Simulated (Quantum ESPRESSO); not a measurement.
# Bands by layer and vacuum level of monolayer H-MoS2, part 5 of 11

Aim: the bands that angle-resolved photoemission would see on monolayer H-MoS2, and the vacuum level.

What experiments report for this system:
- Band energy, valence band maximum at K above that at Gamma: 0.16 eV (scanning tunnelling spectroscopy; monolayer grown on HOPG; 77 K; Difference of STS thresholds assigned to K and Gamma; monolayer on graphite). “Determination of band alignment in the single-layer MoS2/WSe2 heterojunction”, 2015, pmc:4518320.
- Spin–orbit splitting, valence band splitting at K: 144 meV (ARPES, EDC fit, hv=31 eV; MBE-grown epitaxial monolayer islands on graphene/Ir(111); 20 K; From a fit to the energy distribution curve at K; supported on graphene/Ir(111)). “Narrow photoluminescence peak of epitaxial MoS2 on graphene/Ir(111)”, 2018, arxiv:1809.01886.
- Spin–orbit splitting, valence band splitting at K: 149 meV (nano-ARPES; CVD-grown monolayer transferred onto Au film, annealed in UHV; monolayer transferred onto Au film, substrate interaction renormalizes the bands; not freestanding). “Spectral functions of CVD grown MoS2 monolayers after chemical transfer onto Au surface”, 2020, arxiv:2008.02548.

Quantum ESPRESSO 7.5; DFT, PBE, plane waves, ultrasoft GBRV pseudopotentials, scalar-relativistic (the session's first sound run).

So far, gap on the k-mesh (eV): step 2 (the crystal that the slab is cut from: self-consistent run) 0.888.

## 6. Self-consistent run

The self-consistent run comes first.

The input, scf.in:

```
&control
  calculation = 'scf'
  prefix = 'pes'
  outdir = './tmp'
  pseudo_dir = './pp'
  tprnfor = .true.
/
&system
  ibrav = 0
  nat = 3
  ntyp = 2
  ecutwfc = 40.0
  ecutrho = 200.0
  occupations = 'smearing'
  nbnd = 21
  smearing = 'fd'
  degauss = 0.00147
/
&electrons
  conv_thr = 3e-09
  mixing_beta = 0.3
  electron_maxstep = 120
  mixing_mode = 'local-TF'
/
ATOMIC_SPECIES
S 32.0600 s_pbe_v1.4.uspp.F.UPF
Mo 95.9500 mo_pbe_v1.uspp.F.UPF
CELL_PARAMETERS angstrom
 3.168999940 0.000000000 0.000000000
 -1.584499970 2.744433170 0.000000000
 0.000000000 0.000000000 18.130295470
ATOMIC_POSITIONS crystal
S 0.666666670 0.333333330 0.586144250
Mo 0.333333330 0.666666670 0.500000000
S 0.666666670 0.333333330 0.413855750
K_POINTS automatic
12 12 1 0 0 0
```

Started as:

```
$ OMP_NUM_THREADS=1 mpirun -n 8 pw.x -nk 8 -in scf.in > scf.out
```

Output:

```text
[banner, memory and clock lines left out]
Program PWSCF v.7.5 starts

          URL

     Message from routine setup:
     using ibrav=0 with symmetry is DISCOURAGED, use correct ibrav instead

     G-vector sticks info

     bravais-lattice index     =            0
     lattice parameter (alat)  =       5.9885  a.u.
     unit-cell volume          =    1064.0851 (a.u.)^3
     number of atoms/cell      =            3
     number of atomic types    =            2
     number of electrons       =        26.00
     number of Kohn-Sham states=           21
     kinetic-energy cutoff     =      40.0000  Ry
     charge density cutoff     =     200.0000  Ry
     scf convergence threshold =      3.0E-09
     mixing beta               =       0.3000
     number of iterations used =            8  local-TF  mixing
     Exchange-correlation= SLA  PW   PBE  PBE
                           (   1   4   3   4   0   0   0)

     celldm(1)=   5.988542  celldm(2)=   0.000000  celldm(3)=   0.000000
     celldm(4)=   0.000000  celldm(5)=   0.000000  celldm(6)=   0.000000

     crystal axes: (cart. coord. in units of alat)
               a(1) = (   1.000000   0.000000   0.000000 )
               a(2) = (  -0.500000   0.866025   0.000000 )
               a(3) = (   0.000000   0.000000   5.721141 )

     reciprocal axes: (cart. coord. in units 2 pi/alat)
               b(1) = (  1.000000  0.577351 -0.000000 )
               b(2) = (  0.000000  1.154701  0.000000 )
               b(3) = (  0.000000 -0.000000  0.174790 )

     PseudoPot. # 1 for S  read from file:
     ./pp/s_pbe_v1.4.uspp.F.UPF
     Pseudo is Ultrasoft + core correction, Zval =  6.0
     Generated by new atomic code, or converted to UPF format
     Using radial grid of  907 points,  6 beta functions with:
                l(1) =   0
                l(2) =   0
                l(3) =   1
                l(4) =   1
                l(5) =   2
                l(6) =   2
     Q(r) pseudized with  8 coefficients,  rinner =    1.300   1.300   1.300
                                                       1.300   1.300

     PseudoPot. # 2 for Mo read from file:
     ./pp/mo_pbe_v1.uspp.F.UPF
     Pseudo is Ultrasoft + core correction, Zval = 14.0
     Generated by new atomic code, or converted to UPF format
     Using radial grid of  889 points,  6 beta functions with:
                l(1) =   0
                l(2) =   0
                l(3) =   1
                l(4) =   1
                l(5) =   2
                l(6) =   2
     Q(r) pseudized with  6 coefficients,  rinner =    1.000   1.000   1.000
                                                       1.000   1.000

     atomic species   valence    mass     pseudopotential
     S                 6.00    32.06000     S ( 1.00)
     Mo               14.00    95.95000     Mo( 1.00)

     12 Sym. Ops. (no inversion) found

   Cartesian axes

     site n.     atom                  positions (alat units)
         1        S      tau(   1) = (   0.5000000   0.2886750   3.3534139  )
         2        Mo     tau(   2) = (  -0.0000000   0.5773500   2.8605705  )
         3        S      tau(   3) = (   0.5000000   0.2886750   2.3677271  )

     number of k points=    19  Fermi-Dirac smearing, width (Ry)=  0.0015
                       cart. coord. in units 2pi/alat
        k(    1) = (   0.0000000   0.0000000   0.0000000), wk =   0.0138889
        k(    2) = (   0.0000000   0.0962251   0.0000000), wk =   0.0833333
        k(    3) = (   0.0000000   0.1924502   0.0000000), wk =   0.0833333
        k(    4) = (   0.0000000   0.2886753   0.0000000), wk =   0.0833333
        k(    5) = (   0.0000000   0.3849004   0.0000000), wk =   0.0833333
        k(    6) = (   0.0000000   0.4811254   0.0000000), wk =   0.0833333
        k(    7) = (   0.0000000  -0.5773505   0.0000000), wk =   0.0416667
        k(    8) = (   0.0833333   0.1443376   0.0000000), wk =   0.0833333
        k(    9) = (   0.0833333   0.2405627   0.0000000), wk =   0.1666667
        k(   10) = (   0.0833333   0.3367878   0.0000000), wk =   0.1666667
        k(   11) = (   0.0833333   0.4330129   0.0000000), wk =   0.1666667
        k(   12) = (   0.0833333   0.5292380   0.0000000), wk =   0.1666667
        k(   13) = (   0.1666667   0.2886753   0.0000000), wk =   0.0833333
        k(   14) = (   0.1666667   0.3849004   0.0000000), wk =   0.1666667
        k(   15) = (   0.1666667   0.4811254   0.0000000), wk =   0.1666667
        k(   16) = (   0.1666667   0.5773505   0.0000000), wk =   0.0833333
        k(   17) = (   0.2500000   0.4330129   0.0000000), wk =   0.0833333
        k(   18) = (   0.2500000   0.5292380   0.0000000), wk =   0.1666667
        k(   19) = (   0.3333333   0.5773505   0.0000000), wk =   0.0277778

     Dense  grid:    50933 G-vectors     FFT dimensions: (  27,  27, 160)

     Smooth grid:    36161 G-vectors     FFT dimensions: (  25,  25, 144)

     Initial potential from superposition of free atoms

     starting charge      25.9989, renormalised to      26.0000

     negative rho (up, down):  2.404E-03 0.000E+00
     Starting wfcs are   21 randomized atomic wfcs

     per-process dynamical memory:    51.1 Mb

     Self-consistent Calculation

     iteration #  1     ecut=    40.00 Ry     beta= 0.30
     Davidson diagonalization with overlap
     ethr =  1.00E-02,  avg # of iterations =  6.5

     Threshold (ethr) on eigenvalues was too large:
     Diagonalizing with lowered threshold

     Davidson diagonalization with overlap
     ethr =  3.91E-04,  avg # of iterations =  3.9

     negative rho (up, down):  1.354E-03 0.000E+00

     total energy              =    -187.75359960 Ry
     estimated scf accuracy    <       0.11759973 Ry

     iteration #  2     ecut=    40.00 Ry     beta= 0.30
     Davidson diagonalization with overlap
     ethr =  4.52E-04,  avg # of iterations =  1.0

     negative rho (up, down):  1.009E-04 0.000E+00

     total energy              =    -187.71760183 Ry
     estimated scf accuracy    <       0.08506632 Ry

     iteration #  3     ecut=    40.00 Ry     beta= 0.30
     Davidson diagonalization with overlap
     ethr =  3.27E-04,  avg # of iterations =  2.9

     negative rho (up, down):  1.086E-04 0.000E+00

     total energy              =    -187.73211180 Ry
     estimated scf accuracy    <       0.01067398 Ry

     iteration #  4     ecut=    40.00 Ry     beta= 0.30
     Davidson diagonalization with overlap
     ethr =  4.11E-05,  avg # of iterations =  4.3

     negative rho (up, down):  4.487E-05 0.000E+00

     total energy              =    -187.73228642 Ry
[...]
estimated scf accuracy    <       0.00092565 Ry

     iteration #  8     ecut=    40.00 Ry     beta= 0.30
     Davidson diagonalization with overlap
     ethr =  3.56E-06,  avg # of iterations =  7.2

     negative rho (up, down):  2.994E-03 0.000E+00

     total energy              =    -187.73151259 Ry
     estimated scf accuracy    <       0.00036663 Ry

     iteration #  9     ecut=    40.00 Ry     beta= 0.30
     Davidson diagonalization with overlap
     ethr =  1.41E-06,  avg # of iterations =  1.1

     negative rho (up, down):  3.266E-03 0.000E+00

     total energy              =    -187.73155408 Ry
     estimated scf accuracy    <       0.00019351 Ry

     iteration # 10     ecut=    40.00 Ry     beta= 0.30
     Davidson diagonalization with overlap
     ethr =  7.44E-07,  avg # of iterations =  4.7

     negative rho (up, down):  2.681E-03 0.000E+00

     total energy              =    -187.73159938 Ry
     estimated scf accuracy    <       0.00003515 Ry

     iteration # 11     ecut=    40.00 Ry     beta= 0.30
     Davidson diagonalization with overlap
     ethr =  1.35E-07,  avg # of iterations =  1.6

     negative rho (up, down):  2.486E-03 0.000E+00

     total energy              =    -187.73159630 Ry
     estimated scf accuracy    <       0.00001546 Ry

     iteration # 12     ecut=    40.00 Ry     beta= 0.30
     Davidson diagonalization with overlap
     ethr =  5.95E-08,  avg # of iterations =  2.0

     negative rho (up, down):  2.460E-03 0.000E+00

     total energy              =    -187.73159923 Ry
     estimated scf accuracy    <       0.00000015 Ry

     iteration # 13     ecut=    40.00 Ry     beta= 0.30
     Davidson diagonalization with overlap
     ethr =  5.63E-10,  avg # of iterations =  4.9

     negative rho (up, down):  2.461E-03 0.000E+00

     total energy              =    -187.73159936 Ry
     estimated scf accuracy    <       0.00000005 Ry

     iteration # 14     ecut=    40.00 Ry     beta= 0.30
     Davidson diagonalization with overlap
     ethr =  2.11E-10,  avg # of iterations =  2.0

     negative rho (up, down):  2.454E-03 0.000E+00

     total energy              =    -187.73159938 Ry
     estimated scf accuracy    <       0.00000001 Ry

     iteration # 15     ecut=    40.00 Ry     beta= 0.30
     Davidson diagonalization with overlap
     ethr =  4.35E-11,  avg # of iterations =  2.7

     negative rho (up, down):  2.454E-03 0.000E+00

     total energy              =    -187.73159938 Ry
     estimated scf accuracy    <       0.00000001 Ry

     iteration # 16     ecut=    40.00 Ry     beta= 0.30
     Davidson diagonalization with overlap
     ethr =  4.35E-11,  avg # of iterations =  1.9

     negative rho (up, down):  2.454E-03 0.000E+00

     End of self-consistent calculation

          k = 0.0000 0.0000 0.0000 (  4449 PWs)   bands (ev):

   -61.2912 -35.4325 -35.2122 -35.2122 -14.5457 -13.2292  -6.0607  -3.0207
    -3.0207  -2.2159  -1.9038  -1.9038  -0.4413   2.3851   2.3851   2.6360
     2.6360   4.5719   4.9597   5.5244   6.0628

          k = 0.0000 0.0962 0.0000 (  4479 PWs)   bands (ev):

   -61.2886 -35.4273 -35.2389 -35.2183 -14.4414 -13.1864  -5.9421  -3.2516
    -2.9119  -2.6970  -2.0693  -1.5826  -0.4900   2.2498   2.3496   2.5182
     2.5669   4.7269   5.0975   5.7582   6.4594

          k = 0.0000 0.1925 0.0000 (  4521 PWs)   bands (ev):

   -61.2814 -35.4129 -35.3113 -35.2348 -14.1450 -13.0647  -5.6444  -3.7802
    -3.3472  -2.6085  -2.4588  -1.4956  -0.7174   1.9007   2.1952   2.2449
     2.9827   5.1437   5.5006   6.1957   7.4967

          k = 0.0000 0.2887 0.0000 (  4526 PWs)   bands (ev):

   -61.2715 -35.4087 -35.3933 -35.2573 -13.7062 -12.8860  -5.4326  -4.2279
    -4.0087  -2.8950  -2.1832  -1.7453  -1.1462   1.7667   1.9752   2.5217
     3.4108   5.7936   6.1376   6.7619   8.1019

          k = 0.0000 0.3849 0.0000 (  4514 PWs)   bands (ev):

   -61.2616 -35.5047 -35.3736 -35.2796 -13.2135 -12.6895  -5.6799  -4.6196
    -4.3203  -3.2619  -2.0489  -1.7583  -1.3938   1.8345   1.9406   3.0112
     3.7203   6.5985   6.8990   7.3520   7.5572

          k = 0.0000 0.4811 0.0000 (  4548 PWs)   bands (ev):

   -61.2544 -35.5741 -35.3592 -35.2959 -12.8031 -12.5315  -6.0576  -5.0665
    -4.4222  -3.5000  -2.2416  -1.4648  -1.2177   1.8413   2.2256   3.3673
     3.8878   6.2625   7.3377   7.4754   8.3466

          k = 0.0000-0.5774 0.0000 (  4552 PWs)   bands (ev):

   -61.2517 -35.5993 -35.3539 -35.3018 -12.6384 -12.4700  -6.2193  -5.2319
    -4.5004  -3.5820  -2.3033  -1.3653  -1.0482   1.8754   2.3873   3.4797
     3.9386   5.7501   7.4567   7.8231   8.5269

          k = 0.0833 0.1443 0.0000 (  4522 PWs)   bands (ev):

   -61.2837 -35.4175 -35.2871 -35.2309 -14.2410 -13.1040  -5.7303  -3.6242
    -3.1291  -2.7140  -2.4543  -1.3898  -0.6286   2.0033   2.1075   2.3088
     2.9061   5.0103   5.3686   6.0743   7.2233

          k = 0.0833 0.2406 0.0000 (  4529 PWs)   bands (ev):

[...]
3.3757   5.5461   5.8935   6.5801   7.8941

          k = 0.0833 0.3368 0.0000 (  4528 PWs)   bands (ev):

[...]
3.7402   6.3020   6.6221   7.2240   8.0875

          k = 0.0833 0.4330 0.0000 (  4549 PWs)   bands (ev):

[...]
3.8814   6.8180   7.3605   7.3829   8.0151

          k = 0.0833 0.5292 0.0000 (  4559 PWs)   bands (ev):

[...]
3.7794   6.0028   7.8618   8.0035   8.5519

          k = 0.1667 0.2887 0.0000 (  4540 PWs)   bands (ev):

[...]
3.8045   6.1978   6.5233   7.1802   8.5332

          k = 0.1667 0.3849 0.0000 (  4538 PWs)   bands (ev):

[...]
4.0358   7.0012   7.3238   7.7092   8.0161

          k = 0.1667 0.4811 0.0000 (  4574 PWs)   bands (ev):

[...]
4.0616   6.6132   8.0989   8.1459   8.8002

          k = 0.1667 0.5774 0.0000 (  4582 PWs)   bands (ev):

   -61.2494 -35.5678 -35.3626 -35.3493 -12.5160 -12.3944  -5.8239  -5.5256
    -4.3789  -3.5604  -2.7675  -2.3111  -0.7276   1.7614   2.6722   3.1056
     4.0238   6.1445   8.6750   8.7252   9.0040

          k = 0.2500 0.4330 0.0000 (  4560 PWs)   bands (ev):

   -61.2517 -35.5282 -35.3757 -35.3539 -12.6669 -12.4474  -5.5544  -5.3623
    -4.0215  -3.6642  -3.3355  -2.0526  -0.9314   1.7881   2.4526   2.7041
     4.2326   7.1168   7.8809   8.1425   8.5332

          k = 0.2500 0.5292 0.0000 (  4592 PWs)   bands (ev):

   -61.2481 -35.5330 -35.4143 -35.3467 -12.4453 -12.3482  -5.7096  -5.4258
    -4.2450  -3.6303  -3.4634  -2.3899  -0.6182   1.5386   2.7493   2.9153
     4.3658   6.6207   7.7884   8.8420   9.3815

          k = 0.3333 0.5774 0.0000 (  4590 PWs)   bands (ev):

   -61.2467 -35.5041 -35.4595 -35.3441 -12.3655 -12.3066  -5.8579  -5.0280
    -4.5047  -3.9708  -3.3015  -2.5811  -0.4252   1.2968   2.6515   3.1712
     4.5241   6.8372   7.1803   9.1598   9.9995

     the Fermi energy is     0.1180 ev

!    total energy              =    -187.73159938 Ry
     estimated scf accuracy    <          1.7E-09 Ry
     smearing contrib. (-TS)   =      -0.00000000 Ry
     internal energy E=F+TS    =    -187.73159938 Ry

     The total energy is F=E-TS. E is the sum of the following terms:
     one-electron contribution =    -971.77825313 Ry
     hartree contribution      =     486.81736686 Ry
     xc contribution           =     -36.29327255 Ry
     ewald contribution        =     333.52255943 Ry

     convergence has been achieved in  16 iterations

     negative rho (up, down):  2.454E-03 0.000E+00

     Forces acting on atoms (cartesian axes, Ry/au):

     atom    1 type  1   force =     0.00000000   -0.00000000    0.00374143
     atom    2 type  2   force =     0.00000000   -0.00000000    0.00000000
     atom    3 type  1   force =     0.00000000   -0.00000000   -0.00374143

     Total force =     0.005291     Total SCF correction =     0.000114

     XML data file, charge density, pseudopotentials, collected wavefunctions

                                        0.00s GPU  (     203 calls)
```

The job ended after 14 s (8 MPI ranks of Arm Neoverse V1, shared host).

This step gave:

```yaml
free_energy: -2554.2185 eV
```

## 7. Planar potential and vacuum level

pp.x writes the bare plus Hartree potential and average.x takes its planar mean, whose flat part in the vacuum is the vacuum level.

The input, pp.in:

```
&inputpp
  prefix = 'pes'
  outdir = './tmp'
  filplot = 'v.dat'
  plot_num = 11
/
```

The input, average.in:

```
1
v.dat
1.0
400
3
3.779
```

Started as:

```
$ OMP_NUM_THREADS=1 pp.x -in pp.in > pp.out
$ OMP_NUM_THREADS=1 average.x < average.in > average.out
```

Output:

```text
[banner, memory and clock lines left out]
Program POST-PROC v.7.5 starts

          URL

     ./tmp/pes.save/

     IMPORTANT: XC functional enforced from input :
     Exchange-correlation= PBE
                           (   1   4   3   4   0   0   0)
     Any further DFT definition will be discarded
     Please, verify this is what you really want

     G-vector sticks info

     negative rho (up, down):  2.454E-03 0.000E+00

     Calling punch_plot, plot_num =  11
     Writing data to file  v.dat
     Message from routine chdens:
     namelist plot not found or invalid, exiting
```

Elapsed: 1.9 s, on 1 MPI rank.

This step gave:

```yaml
ionisation_potential_upper_face: 5.947 eV
upper_vacuum_level_less_the_lowest_empty_level_kohn_sham_affinity: 4.225 eV
ionisation_potential_lower_face: 5.947 eV
```

From the valence-band maximum. The planar mean, electrostatic potential by z:

```
z (Å)  planar mean, electrostatic potential (eV)
  0.0                                       5.95
  0.5                                       5.95
  1.0                                       5.95
  1.5                                       5.95
  2.0                                       5.95
  2.5                                       5.95
  3.0                                       5.95
  3.5                                       5.95
  4.0                                       5.95
  4.5                                       5.94
  5.0                                       5.92
  5.5                                       5.85
  6.0                                       5.50
  6.5                                       3.76
  7.0                                      -4.09
  7.5                                      -13.3
  8.0                                      -7.41
  8.5                                      -11.3
  9.0                                      -26.9
  9.5                                      -16.0
 10.0                                      -5.90
 10.5                                      -13.0
 11.0                                      -7.54
 11.5                                       2.66
 12.0                                       5.27
 12.5                                       5.80
 13.0                                       5.91
 13.5                                       5.94
 14.0                                       5.94
 14.5                                       5.95
 15.0                                       5.95
 15.5                                       5.95
 16.0                                       5.95
 16.5                                       5.95
 17.0                                       5.95
 17.5                                       5.95
 18.0                                       5.95
```

[end of part 5 of 11]

[Logs are printed without paths, hosts, clocks, repeated set-up lines and the standing remarks that a program may print on its own settings, such as how far it seeks lower states.]

[Hosts, paths, dates, database ids (printed as entryN), source tags and the programs' standing remarks are cut or masked in the printed files.]

[Maps of the electrostatic potential energy from the unnamed code leave out the sawtooth potential of an applied field or a dipole correction, so their vacuum need not be flat; work functions include it.]
